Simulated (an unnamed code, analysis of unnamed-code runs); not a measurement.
## Does V_In go to the (010) surface of InS?

Question: does neutral V_In prefer the (010) surface of InS or the inside, and by how much? The same defect is put at one site in each of several layers from the top towards the middle of one slab. Model: a cell of 72 host atoms with 1 In taken out.

Main program and level: unnamed code; plane-wave PAW DFT, PBEsol and LDA; a slab with vacuum, neutral defects.

**1. Set-up**

The cell holds 71 atoms: 35 In and 36 S. Cell: a = 11.865 Å, b = 10.651 Å, c = 27.000 Å, α = 90.0°, β = 90.0°, γ = 90.0°. It derives from InS (space group Pnnm), repeated 3×1×1. Vacuum lies along c. Nearest the centre at fractional (0.667, -0.095, 0.738): S46 at 2.77 Å, S44 at 3.00 Å, S68 at 3.00 Å, In35 at 3.84 Å, In33 at 3.89 Å, In56 at 3.89 Å, In12 at 3.95 Å, In59 at 3.96 Å.

Coordinates:

```xyz
71
Lattice="11.8648 0.0000 0.0000 0.0000 10.6511 0.0000 0.0000 0.0000 27.0000" Properties=species:S:1:pos:R:3
In    1.9805    6.8081    8.9649
In    1.9814    3.8292    8.1944
In    3.9588   11.1545    8.3630
In    3.9590    1.4168   11.8756
In    1.9812    6.6244   14.0032
In    1.9821    4.2230   12.7180
In    3.9582    9.3135   11.6383
In    3.9596    1.4263   16.2755
In    1.9807    6.5247   18.6946
In    1.9817    4.2402   17.1251
In    3.9585    9.3358   16.0913
In    3.9587   -1.0082   19.9208
S     1.9809    9.3633    8.2179
S     1.9823    1.6785    9.6399
S     3.9581    7.0548   10.5710
S     3.9587    2.7763    6.9414
S     1.9811    8.9883   13.2672
S     1.9815    1.8245   13.5112
S     3.9585    6.9162   15.5780
S     3.9594    3.8491   11.1406
S     1.9812    8.9390   17.7827
S     1.9817    1.8155   17.8709
S     3.9585    6.8823   20.1677
S     3.9592    3.8149   15.5153
In    5.9356    6.8078    8.9645
In    5.9362    3.8285    8.1937
In    7.9140   11.1542    8.3630
In    7.9146    1.4171   11.8756
In    5.9360    6.6240   14.0036
In    5.9366    4.2229   12.7177
In    7.9123    9.3137   11.6395
In    7.9151    1.4267   16.2755
In    5.9361    6.5249   18.6942
In    5.9370    4.2403   17.1250
In    7.9143    9.3359   16.0919
S     5.9360    9.3630    8.2199
S     5.9366    1.6778    9.6395
S     7.9130    7.0555   10.5708
S     7.9141    2.7741    6.9417
S     5.9353    8.9879   13.2671
S     5.9366    1.8243   13.5111
S     7.9136    6.9166   15.5778
S     7.9142    3.8494   11.1406
S     5.9360    8.9392   17.7826
S     5.9373    1.8155   17.8709
S     7.9127    6.8834   20.1687
S     7.9145    3.8156   15.5155
In    9.8905    6.8089    8.9644
In    9.8909    3.8289    8.1946
In   11.8689   11.1546    8.3640
In   11.8688    1.4175   11.8749
In    9.8909    6.6248   14.0028
In    9.8916    4.2234   12.7176
In   11.8682    9.3141   11.6402
In   11.8691    1.4267   16.2750
In    9.8908    6.5261   18.6956
In    9.8920    4.2415   17.1257
In   11.8676    9.3358   16.0924
In   11.8708   -1.0069   19.9212
S     9.8907    9.3635    8.2143
S     9.8914    1.6780    9.6401
S    11.8677    7.0561   10.5709
S    11.8687    2.7751    6.9423
S     9.8903    8.9889   13.2676
S     9.8917    1.8251   13.5114
S    11.8683    6.9166   15.5774
S    11.8693    3.8501   11.1407
S     9.8909    8.9407   17.7844
S     9.8921    1.8165   17.8712
S    11.8689    6.8839   20.1690
S    11.8691    3.8157   15.5152
```

The cell's shortest repeat is 10.7 Å.

**2. The clean slab**

The slab is cut stoichiometric, symmetric and without a dipole, at the in-plane lattice of the database's bulk structure, and all its atoms relax. Miller indices refer to pymatgen's conventional standard cell, whose axes can be ordered otherwise than in the space-group symbol.

slab/input.yaml reads:

```yaml
crystal:
  lattice:
    - [3.954932, 0.0, 0.0]
    - [0.0, 10.651148, 0.0]
    - [0.0, 0.0, 27.0]
  atoms:
    - { symbol: In, position: [0.5, 0.6193434, 0.3475899] }
    - { symbol: In, position: [0.5, 0.3806566, 0.3037456] }
    - { symbol: In, position: [1.0, 0.8806566, 0.2604237] }
    - { symbol: In, position: [1.0, 0.1193434, 0.3909117] }
    - { symbol: In, position: [0.5, 0.6193434, 0.5219221] }
    - { symbol: In, position: [0.5, 0.3806566, 0.4780779] }
    - { symbol: In, position: [1.0, 0.8806566, 0.434756] }
    - { symbol: In, position: [1.0, 0.1193434, 0.565244] }
    - { symbol: In, position: [0.5, 0.6193434, 0.6962544] }
    - { symbol: In, position: [0.5, 0.3806566, 0.6524101] }
    - { symbol: In, position: [1.0, 0.8806566, 0.6090883] }
    - { symbol: In, position: [1.0, 0.1193434, 0.7395763] }
    - { symbol: S, position: [0.5, 0.8450214, 0.3189194] }
    - { symbol: S, position: [0.5, 0.1549786, 0.3324161] }
    - { symbol: S, position: [1.0, 0.6549786, 0.4060856] }
    - { symbol: S, position: [1.0, 0.3450214, 0.2452499] }
    - { symbol: S, position: [0.5, 0.8450214, 0.4932517] }
    - { symbol: S, position: [0.5, 0.1549786, 0.5067483] }
    - { symbol: S, position: [1.0, 0.6549786, 0.5804178] }
    - { symbol: S, position: [1.0, 0.3450214, 0.4195822] }
    - { symbol: S, position: [0.5, 0.8450214, 0.6675839] }
    - { symbol: S, position: [0.5, 0.1549786, 0.6810806] }
    - { symbol: S, position: [1.0, 0.6549786, 0.7547501] }
    - { symbol: S, position: [1.0, 0.3450214, 0.5939144] }
basis:
  ecutwfc: 420
  xc_grid: 2
hamiltonian:
  xc: pbesol
  pseudopotentials: { kind: paw, paw: { folder: soft_1 }, xc_functional: pbe }
kpoints:
  mp_grid: { grid: [3, 1, 1] }
scf:
  occupations: { method: fermi_dirac, width: 0.01 }
  max_iter: 80
relax:
  f_tol: 0.01
  max_steps: 100
  random_displacement: { amplitude: 0.03, seed: 1091 }
output:
  forces: true
  eigenvalues: true
```

Command:

```bash
$ dft run input.yaml --threads 32 --pin off --max-ram 84787MiB --backend cuda --events-out ev --progress --plain --runs-dir out --max-vram 78GiB
```

Numbers of over 12 decimals in the logs are rounded to 6 here.

Log:

```text
[...]
Engine: dft, aarch64-unknown-linux-gnu
[...]
Pseudopotential: In, paw, valence charge 13, recommended cutoff 420 eV (normal), soft_1/In.paw
Pseudopotential: S, paw, valence charge 6, recommended cutoff 420 eV (normal), soft_1/S.paw
Functional definition: PBEsol
[...]
Crystal: 24 atoms, lattice volume = 1137.363 Å³
Basis set: ecut = 420 eV, 22277 PW (Γ), exchange–correlation on 54×144×384 points (8 copies of the dense FFT grid, shifted against one another)
Bands: 138, of which v1, the nominal top of the filled ones, is band 114 counted from 1 (113 counted from 0)
[...]
k-points: 2 of 3 (time reversal used)
[...]
Functional: x = pbesol(κ = 0.804, μ = 0.123457), c = pbesol(β = 0.046)
SCF iter   1: F=—  HF=-76938.248941 eV  |F-HF|=—  |Δ(HF+E_count)|=         —  Δρ=2.82e-2  dr2=2.52e1  ethr=3.10e-3  ⟨swp⟩=7.5  Hψ=1299  notcnv=0  defer=1
[...]
preconditioner: auto → LDOS  [metal: Δε(μ)=0.009 eV  Ē_g=12.962 eV  σ=0.010 eV  W_gap=0.21  n_scr=184 (ndim 8)  ℏωp=16.6 eV  f_vac=0.436  D(μ)=32.76/eV (n_scr^D=234)  β→1.0]
[...]
SCF 3 converged in 9 iterations: F = -76933.098984 eV  dr2 = 5.54e-6
[...]
relax step   4: F+E_penalty+E_count = -76933.24799400 eV  Δ(F+E_penalty+E_count) = -1.490e-1 eV  max|allowed force component| = 1.805e-1 eV/Å  Δτ_max = 0.1916 Å  (9 SCF iters, dr2 threshold 1.91e-6 eV [...]
[...]
SCF 5 converged in 9 iterations: F = -76933.361089 eV  dr2 = 4.20e-6
[...]
SCF 11 converged in 18 iterations: F = -76933.483753 eV  dr2 = 5.96e-8
[...]
SCF 14 converged in 13 iterations: F = -76933.535448 eV  dr2 = 4.30e-5
[...]
SCF 35 converged in 7 iterations: F = -76934.606779 eV  dr2 = 7.08e-8
[...]
SCF converged after 6 iterations
[...]
--- Relaxed structure (37 steps of the walk, 34 accepted, 0 SCFs on fresh bases) ---
[...]
```

The job ended after 18 s (1 × NVIDIA GB200 with 32 threads of Arm Neoverse V2, shared host; peak memory 1.2 GiB; 68 s of CPU time).

Relaxation path (22 of 37):

```tsv
step	energy less that of the first step (eV)	largest force component (eV/Å)
1	0.0000	1.2812
3	-0.8255	0.1706
4	-0.9745	0.1805
6	-1.1571	0.1149
8	-1.1986	0.0926
10	-1.2079	0.0216
11	-1.2102	0.0439
13	-1.2301	0.2385
15	-1.3464	0.2909
16	-1.5377	0.3550
18	-1.8786	0.2850
20	-1.9601	0.3000
22	-1.9954	0.0688
23	-2.0191	0.1461
25	-2.1168	0.2956
27	-2.2444	0.1854
28	-2.2861	0.2677
30	-2.3272	0.1336
32	-2.3223	0.1207
34	-2.3312	0.0887
35	-2.3333	0.0141
37	-2.3334	0.0049
```

Relaxation steps 32, 34, 36 were tried and not accepted.

The atoms that moved most (Å, from the sites as typed, ahead of the random displacement, the mean shift of all atoms taken out):

```tsv
atom	dx	dy	dz	length
In12	0.000	-2.329	0.022	2.329
In3	0.000	1.828	1.275	2.228
In4	0.000	0.134	1.326	1.333
In8	0.000	0.164	1.005	1.019
S16	0.001	-0.865	0.252	0.901
S14	0.000	0.052	0.565	0.567
S13	0.001	0.388	-0.372	0.537
S24	0.000	0.168	-0.502	0.529
```

The relaxed structure:

```
In S
1.0
     3.95493    0.00000    0.00000
     0.00000   10.65115    0.00000
     0.00000    0.00000   27.00000
In S
12 12
Direct
  0.50097 0.64227 0.33179
  0.50115 0.36137 0.30189
  0.00103 0.05217 0.30776
  0.00101 0.13184 0.44013
  0.50088 0.62490 0.51660
  0.50092 0.39117 0.47311
  0.00089 0.87296 0.42989
  0.00103 0.13469 0.60259
  0.50093 0.61689 0.69170
  0.50101 0.39545 0.63661
  0.00092 0.87452 0.59553
  0.00090 0.90063 0.74052
  0.50117 0.88134 0.30525
  0.50103 0.15981 0.35345
  0.00095 0.65948 0.39299
  0.00112 0.26374 0.25469
  0.50090 0.84950 0.49150
  0.50093 0.16417 0.50152
  0.00088 0.64616 0.57611
  0.00085 0.35871 0.41346
  0.50094 0.84637 0.65977
  0.50104 0.16610 0.66310
  0.00093 0.64332 0.74723
  0.00101 0.36076 0.57545
```

With the common shift taken out, atoms move by up to 2.33 Å from the bulk-cut sites, and by up to 1.33 Å along the normal.

On a dense mesh the slab's energy differs by 18 meV an atom, so the supercells take one more k-point along each vector.

**3. Does the supercell reconstruct?**

The clean supercell is relaxed from displaced atoms, since a reconstruction that only the larger cell allows would otherwise be counted to the defect.

pristine.relax/input.yaml reads:

```yaml
crystal:
  lattice:
    - [11.864796, 0.0, 0.0]
    - [0.0, 10.651148, 0.0]
    - [0.0, 0.0, 27.0]
  atoms:
    - { symbol: In, position: [0.16699084, 0.64227086, 0.33179421] }
    - { symbol: In, position: [0.1670509, 0.36137437, 0.3018946] }
    - { symbol: In, position: [0.33367832, 1.05216593, 0.3077608] }
    - { symbol: In, position: [0.33367057, 0.13184052, 0.44012584] }
[... 62 atom lines left out ...]
    - { symbol: S, position: [1.00029407, 0.64615549, 0.5761117] }
    - { symbol: S, position: [1.00028298, 0.35870982, 0.41345832] }
    - { symbol: S, position: [0.833648, 0.84637356, 0.6597709] }
    - { symbol: S, position: [0.83368061, 0.16609737, 0.66309736] }
    - { symbol: S, position: [1.00031122, 0.64331707, 0.74723478] }
    - { symbol: S, position: [1.00033709, 0.36075812, 0.57544571] }
basis:
  ecutwfc: 420
  xc_grid: 2
hamiltonian:
  xc: pbesol
  pseudopotentials: { kind: paw, paw: { folder: soft_1 }, xc_functional: pbe }
kpoints:
  mp_grid: { grid: [2, 2, 1] }
scf:
  occupations: { method: fermi_dirac, width: 0.01 }
  max_iter: 80
output:
  forces: true
relax:
  f_tol: 0.015
  max_steps: 80
  random_displacement: { amplitude: 0.05, seed: 1100 }
```

Log:

```text
[...]
Crystal: 72 atoms, lattice volume = 3412.090 Å³
Basis set: ecut = 420 eV, 66735 PW (Γ), exchange–correlation on 160×144×384 points (8 copies of the dense FFT grid, shifted against one another)
Bands: 414, of which v1, the nominal top of the filled ones, is band 342 counted from 1 (341 counted from 0)
[...]
k-points: 4
[...]
relax step   1: F+E_penalty+E_count = -230801.97480100 eV  Δ(F+E_penalty+E_count) = +0.000e0 eV  max|allowed force component| = 7.902e-1 eV/Å  Δτ_max = 0.0000 Å  (11 SCF iters, dr2 threshold 5.63e-6 e [...]
[...]
SCF iter   2: F=—  HF=-230802.302877 eV  |F-HF|=—  |Δ(HF+E_count)|=   1.38e-1  Δρ=2.03e-3  dr2=1.22e-1  ethr=9.84e-5  ⟨swp⟩=3.2  Hψ=1927  notcnv=0  defer=266
[...]
SCF iter   7: F=-230802.280589 eV  HF=-230802.280601 eV  |F-HF|=1.19e-5  |Δ(HF+E_count)|=   1.15e-5  Δρ=1.56e-5  dr2=2.08e-5  ethr=5.71e-9  ⟨swp⟩=4.0  Hψ=4952  notcnv=0
SCF 2 converged in 7 iterations: F = -230802.280589 eV  dr2 = 2.08e-5
[...]
SCF 7 converged in 7 iterations: F = -230802.677174 eV  dr2 = 8.62e-8
relax step   7: F+E_penalty+E_count = -230802.67717418 eV  Δ(F+E_penalty+E_count) = -4.600e-4 eV  max|allowed force component| = 1.110e-2 eV/Å  Δτ_max = 0.0223 Å  (7 SCF iters, accepted)
SCF converged after 7 iterations
[...]
```

Run time: 9.5 s. Hardware: 1 × NVIDIA GB200 with 32 threads; peak memory 1.6 GiB; 38 s of CPU time.

Atoms end at most 0.10 Å from the small cell's positions, so the small cell's structure is at least a local minimum.

**4. The defect, layer by layer**

Each layer's defect is relaxed from random displacements, at more than one total moment, because the electrons or holes left behind may pair or not. Layer 1 is shown in full.

layer1_M1.relax/input.yaml reads:

```yaml
crystal:
  lattice:
    - [11.864796, 0.0, 0.0]
    - [0.0, 10.651148, 0.0]
    - [0.0, 0.0, 27.0]
  atoms:
    - { symbol: In, position: [0.16691979, 0.63918574, 0.33203255] }
    - { symbol: In, position: [0.16699737, 0.35950809, 0.30349547] }
    - { symbol: In, position: [0.3336582, 1.0472612, 0.30974075] }
    - { symbol: In, position: [0.33367739, 0.13301486, 0.43983647] }
    - { symbol: In, position: [0.16697881, 0.621946, 0.51863648] }
    - { symbol: In, position: [0.16705314, 0.39648011, 0.4710359] }
    - { symbol: In, position: [0.33361179, 0.87441107, 0.43104788] }
    - { symbol: In, position: [0.33372582, 0.133907, 0.60279656] }
    - { symbol: In, position: [0.16693812, 0.61258504, 0.69239432] }
    - { symbol: In, position: [0.16702494, 0.39809966, 0.63426394] }
    - { symbol: In, position: [0.33363811, 0.87650245, 0.59597234] }
    - { symbol: In, position: [0.33364842, -0.09465883, 0.73780807] }
    - { symbol: S, position: [0.16695415, 0.87908604, 0.3043669] }
    - { symbol: S, position: [0.16707518, 0.1575863, 0.35703407] }
    - { symbol: S, position: [0.33360193, 0.66235281, 0.39151973] }
    - { symbol: S, position: [0.33364808, 0.26065431, 0.25709009] }
    - { symbol: S, position: [0.16697513, 0.84388415, 0.49137594] }
    - { symbol: S, position: [0.16701054, 0.17129554, 0.50041323] }
    - { symbol: S, position: [0.33363129, 0.64933854, 0.57696295] }
    - { symbol: S, position: [0.33370597, 0.36138156, 0.41261571] }
    - { symbol: S, position: [0.16698205, 0.83925424, 0.65861896] }
    - { symbol: S, position: [0.16702318, 0.17044682, 0.66188414] }
    - { symbol: S, position: [0.33363824, 0.64615747, 0.74695324] }
    - { symbol: S, position: [0.33369675, 0.35817219, 0.57464207] }
    - { symbol: In, position: [0.50026572, 0.6391602, 0.33201932] }
    - { symbol: In, position: [0.50032044, 0.35944396, 0.3034722] }
    - { symbol: In, position: [0.66701493, 1.04722872, 0.30974106] }
    - { symbol: In, position: [0.66706922, 0.13304295, 0.43983558] }
    - { symbol: In, position: [0.50030602, 0.62190263, 0.51865181] }
    - { symbol: In, position: [0.50035605, 0.39647392, 0.4710258] }
    - { symbol: In, position: [0.66686868, 0.87442908, 0.43109311] }
    - { symbol: In, position: [0.66710512, 0.13395163, 0.60279555] }
    - { symbol: In, position: [0.50031162, 0.61259868, 0.69237683] }
    - { symbol: In, position: [0.50038586, 0.39810638, 0.63425848] }
    - { symbol: In, position: [0.66704445, 0.87651788, 0.59599706] }
    - { symbol: S, position: [0.50030539, 0.87905826, 0.30444236] }
    - { symbol: S, position: [0.50035729, 0.15752424, 0.35702] }
    - { symbol: S, position: [0.6669339, 0.66241531, 0.39151103] }
    - { symbol: S, position: [0.66702405, 0.2604462, 0.2570988] }
    - { symbol: S, position: [0.50024266, 0.84383955, 0.49137567] }
    - { symbol: S, position: [0.50035702, 0.17127573, 0.50041033] }
    - { symbol: S, position: [0.66698505, 0.64937672, 0.57695555] }
    - { symbol: S, position: [0.66702877, 0.36140862, 0.41261493] }
    - { symbol: S, position: [0.50030136, 0.8392708, 0.65861455] }
    - { symbol: S, position: [0.50041291, 0.17044741, 0.66188503] }
    - { symbol: S, position: [0.66690322, 0.64625519, 0.74698749] }
    - { symbol: S, position: [0.66705964, 0.35823667, 0.57464646] }
    - { symbol: In, position: [0.83359943, 0.63926327, 0.33201488] }
    - { symbol: In, position: [0.83363228, 0.35948605, 0.30350291] }
    - { symbol: In, position: [1.00034513, 1.04726763, 0.30977727] }
    - { symbol: In, position: [1.00033538, 0.13308698, 0.43980963] }
    - { symbol: In, position: [0.8336342, 0.62197852, 0.51862256] }
    - { symbol: In, position: [0.83369718, 0.39652011, 0.47102265] }
    - { symbol: In, position: [1.00028624, 0.87446687, 0.43111982] }
    - { symbol: In, position: [1.00036312, 0.13394341, 0.60277612] }
    - { symbol: In, position: [0.83362965, 0.61271124, 0.69243021] }
    - { symbol: In, position: [0.83372904, 0.39822272, 0.6342835] }
    - { symbol: In, position: [1.00023277, 0.87650256, 0.59601446] }
    - { symbol: In, position: [1.00050365, -0.09452984, 0.7378235] }
    - { symbol: S, position: [0.83361377, 0.87910399, 0.30423409] }
    - { symbol: S, position: [0.83367414, 0.15754448, 0.3570389] }
    - { symbol: S, position: [1.00024317, 0.66247581, 0.39151317] }
    - { symbol: S, position: [1.00032734, 0.26054173, 0.25712264] }
    - { symbol: S, position: [0.83358164, 0.84393787, 0.49139143] }
    - { symbol: S, position: [0.83370194, 0.17135005, 0.5004205] }
    - { symbol: S, position: [1.00029841, 0.64937512, 0.57694221] }
    - { symbol: S, position: [1.0003767, 0.36147276, 0.41261702] }
    - { symbol: S, position: [0.83363006, 0.83940899, 0.65868269] }
    - { symbol: S, position: [0.83373695, 0.17054583, 0.66189483] }
    - { symbol: S, position: [1.00034412, 0.64630338, 0.7469986] }
    - { symbol: S, position: [1.00036089, 0.3582388, 0.57463689] }
basis:
  ecutwfc: 420
  xc_grid: 2
hamiltonian:
  xc: pbesol
  pseudopotentials: { kind: paw, paw: { folder: soft_1 }, xc_functional: pbe }
kpoints:
  mp_grid: { grid: [2, 2, 1] }
magnetization:
  spin_polarized: true
  initial_magnetization: 1
  spin_locking: { lock_magnetization: hard }
scf:
  occupations: { method: fermi_dirac, width: 0.01 }
  max_iter: 80
output:
  forces: true
relax:
  f_tol: 0.03
  max_steps: 90
  random_displacement: { amplitude: 0.05, seed: 1092 }
```

Log:

```text
[...]
Crystal: 71 atoms, lattice volume = 3412.090 Å³
Basis set: ecut = 420 eV, 66735 PW (Γ), exchange–correlation on 160×144×384 points (8 copies of the dense FFT grid, shifted against one another)
Bands: 407, of which v1, the nominal top of the filled ones, is band 336 counted from 1 (335 counted from 0)
[...]
k-points: 4
[...]
spin=Collinear: Resta preconditioning applied to the charge; magnetization (m = ρ↑ − ρ↓) channel mixes plain (no charge-response kernel on spin).
SCF iter   3: F=—  HF=-225275.817566 eV  |F-HF|=—  |Δ(HF+E_count)|=    2.47e0  Δρ=5.55e-3 (↑3.89e-3 ↓5.55e-3)  dr2=3.75e0  dr2_m=1.20e-1  M=1.000 μB ∫|m|=1.060 μB  β_m=0.48  ethr=1.79e-3  ⟨swp⟩=2.9  H [...]
[...]
SCF iter  14: F=-225275.501897 eV  HF=-225275.501898 eV  |F-HF|=7.57e-7  |Δ(HF+E_count)|=   9.66e-7  Δρ=2.70e-6 (↑2.40e-6 ↓2.70e-6)  dr2=1.51e-6  dr2_m=8.19e-8  M=1.000 μB ∫|m|=1.068 μB  ethr=1.01e-9  [...]
SCF 1 converged in 14 iterations: F = -225275.501897 eV  dr2 = 1.51e-6
[...]
relax step   1: F+E_penalty+E_count = -225275.50189718 eV  Δ(F+E_penalty+E_count) = +0.000e0 eV  max|allowed force component| = 7.957e-1 eV/Å  Δτ_max = 0.0000 Å  (14 SCF iters, dr2 threshold 2.25e-5 e [...]
[...]
SCF 7 converged in 11 iterations: F = -225276.229226 eV  dr2 = 5.35e-9
[...]
SCF 8 converged in 9 iterations: F = -225276.232511 eV  dr2 = 7.24e-8
[...]
SCF 9 converged in 4 iterations: F = -225276.232511 eV  dr2 = 3.46e-9
[...]
SCF converged after 4 iterations
[...]
```

Wall time 29 s (1 × NVIDIA GB200 with 32 threads); peak memory 2.2 GiB.

The steps of the relaxation:

```tsv
step	energy less that of the first step (eV)	largest force component (eV/Å)
1	0.0000	0.7957
2	-0.2315	0.8114
3	-0.6929	0.1521
4	-0.6656	0.1457
5	-0.7158	0.0514
6	-0.7235	0.0362
7	-0.7273	0.0760
8	-0.7306	0.0238
9	-0.7306	0.0238
```

Relaxation step 4 was tried and not accepted.

The atoms that moved most (Å, from the sites as typed, ahead of the random displacement, the mean shift of all atoms taken out):

```tsv
atom	dx	dy	dz	length
S46	0.002	-0.622	-0.055	0.624
In35	-0.003	0.004	0.274	0.274
In32	-0.003	0.007	0.147	0.147
In59	0.049	-0.110	0.079	0.144
In12	-0.055	-0.103	0.076	0.139
S44	-0.056	0.005	0.126	0.138
S68	0.055	0.003	0.122	0.134
S70	0.019	-0.111	-0.016	0.114
```

The atoms nearest to the centre after the run:

```tsv
atom	distance (Å)
S44	2.940
S68	2.948
S46	3.392
In35	3.564
In33	3.876
In56	3.882
In12	4.007
In59	4.015
S45	4.040
S69	4.042
```

All relaxations:

```tsv
layer	depth (Å)	moment (μB)	outcome	structures computed	largest displacement from the input (Å)	time
1	0.25	1	converged	9	0.62	29 s
1	0.25	3	converged	12	0.65	39 s
2	1.47	1	converged	26	2.55	78 s
2	1.47	3	converged	18	1.41	54 s
3	3.04	1	converged	24	1.43	68 s
3	3.04	3	converged	13	0.92	50 s
4	4.08	1	converged	15	0.68	40 s
4	4.08	3	converged	10	0.68	31 s
```

The relaxation ends 10 meV an atom lower than the displaced start, with a largest force component of 0.024 eV/Å.

[end of part 1 of 2]

[Logs are printed without paths, hosts, clocks, repeated set-up lines and the standing remarks that a program may print on its own settings, such as how far it seeks lower states.]

[Hosts, paths, dates, database ids (printed as entryN), source tags and the programs' standing remarks are cut or masked in the printed files.]

[Maps of the electrostatic potential energy from the unnamed code leave out the sawtooth potential of an applied field or a dipole correction, so their vacuum need not be flat.]
